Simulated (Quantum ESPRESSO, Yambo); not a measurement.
Two runs on BaS (Fm-3m).

```xyz
2
Lattice="0.0000 3.1938 3.1938 3.1937 0.0000 3.1938 3.1937 3.1938 0.0000" Properties=species:S:1:pos:R:3 pbc="T T T"
Ba    0.0000    0.0000    0.0000
S     3.1937    3.1938    3.1938
```

The cell and positions come from the Crystallography Open Database and are kept as given unless a step says otherwise. Spin-orbit coupling is left out unless a run names it.

The first (Yambo, G0W0 on PBE, norm-conserving files, 4×4×4 mesh, 321 bands, screening to 231.3 eV, Godby-Needs plasmon pole) moved the gap on the mesh from 2.15 eV to 3.65 eV.

What gap does the second give (Yambo, one-shot COHSEX on PBE, norm-conserving files, 4×4×4 mesh, 321 bands, screening to 231.3 eV, static)?

5.02 eV, that is +1.37 eV from the first. The static limit lacks the factor Z and usually overshoots.

In the one-shot COHSEX run levels were corrected at 2 k points alone, so a gap called «on the mesh» is the least over those, and an edge elsewhere would be missed.

The many-body steps are scalar-relativistic: spin-orbit coupling is not in them.

Wall times in the study that this comes from, which may hold more runs than are used here (PBE, BaS, 2 atoms, cutoff 40 Ry), all on 4 MPI ranks of Arm Neoverse V1, shared host:

| program | run | k-mesh | bands | wall time |
| --- | --- | --- | --- | --- |
| Quantum ESPRESSO's pw.x | SCF | 6×6×6 | – | 3 s |
| Quantum ESPRESSO's pw.x | states at fixed density | 4×4×4 | 776 | 1.9 min |

Each time is that of one step. Some steps read the files of earlier runs, which need not all be listed here.

[Paths, hosts, dates, memory and timing lines, banners, echoed tables and standing remarks are left out of the program output.]

[Logs are printed without paths, hosts, clocks, repeated set-up lines and the standing remarks that a program may print on its own settings, such as how far it seeks lower states.]

[Runs of the session that timed out or met a known fault of the program may be left out.]

[Hosts, paths, dates, database ids (printed as entryN), source tags and the programs' standing remarks are cut or masked in the printed files.]

[This study's Quantum ESPRESSO runs used version 7.5.]
